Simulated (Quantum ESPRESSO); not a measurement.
Wannier-interpolated electron–phonon scattering in ZrN (Fm-3m). The structure is cubic, space group Fm-3m (No. 225). Conventional cell: a = 4.526 Å, b = 4.526 Å, c = 4.526 Å, α = 90.00°, β = 90.00°, γ = 90.00°. Zr has 6 N at 2.26 Å nearest. Nearest to N lie 6 Zr at 2.26 Å. Farther neighbours and most contacts between anions are not listed. The calculation used DFT LDA, scalar-relativistic, plane waves, PseudoDojo 0.4.1 norm-conserving pseudopotentials in Quantum ESPRESSO 7.5, with cutoff 1142.9 eV, cold occupations, smearing width 0.2721 eV, n Wannier 9, projections Zr: s;d, N: p, frozen window top 2.5 eV over the Fermi level, coarse k mesh 9×9×9, 3×3×3 q-mesh, 9×9×9 k-mesh, fine q mesh 10×10×10, fine mesh 20×20×20, delta width 0 eV; 0 is adaptive, window 0.32 eV, temperatures (150, 200, 273, 300, 400, 500) K in one of its runs. The Wannier functions, band error are 9 functions; 7 meV r.m.s., the coupling constant λ, fine k 26×26×26, q 13×13×13, width 0.05 eV, window 0.3 eV is 0.734 and the ħω_log is 35.6 meV. The Tc at μ* = 0.13, Allen–Dynes is 13 K. The resistivity at 300 K, 20×20×20 is 9.27 μΩ cm, unsound. It took 10 runs, 1.8 h in all on 8 MPI ranks of Arm Neoverse N1, shared host (the runs of this entry). On the finest meshes run, ZrN (Fm-3m) has λ = 0.73 and an unconverged phonon-limited resistivity of 9.27 μΩ cm at 300 K. The resistivity rests on one fine mesh, a coarse one, and its convergence is untested: it is no result for this metal. N(E_F) runs from 0.31 to 0.37 states/eV a spin over these sums; λ is quoted for fine k 26×26×26, q 13×13×13, width 0.05 eV, and it is not converged. Between 150 and 500 K the resistivity rises by a factor of 3.05, against 3.33 for a straight line through the origin; phonon scattering should fall faster than that line on cooling, so the temperature dependence is not converged. The q mesh of ph.x (3×3×3), the k mesh and smearing of the ground state (9×9×9) and EPW's coarse k mesh (9×9×9) were not varied. Only scattering by harmonic phonons counts; impurities, grain boundaries and thermal expansion are left out, and μ* is typed.

[Hosts, paths, dates, database ids (printed as entryN), source tags and the programs' standing remarks are cut or masked in the printed files.]
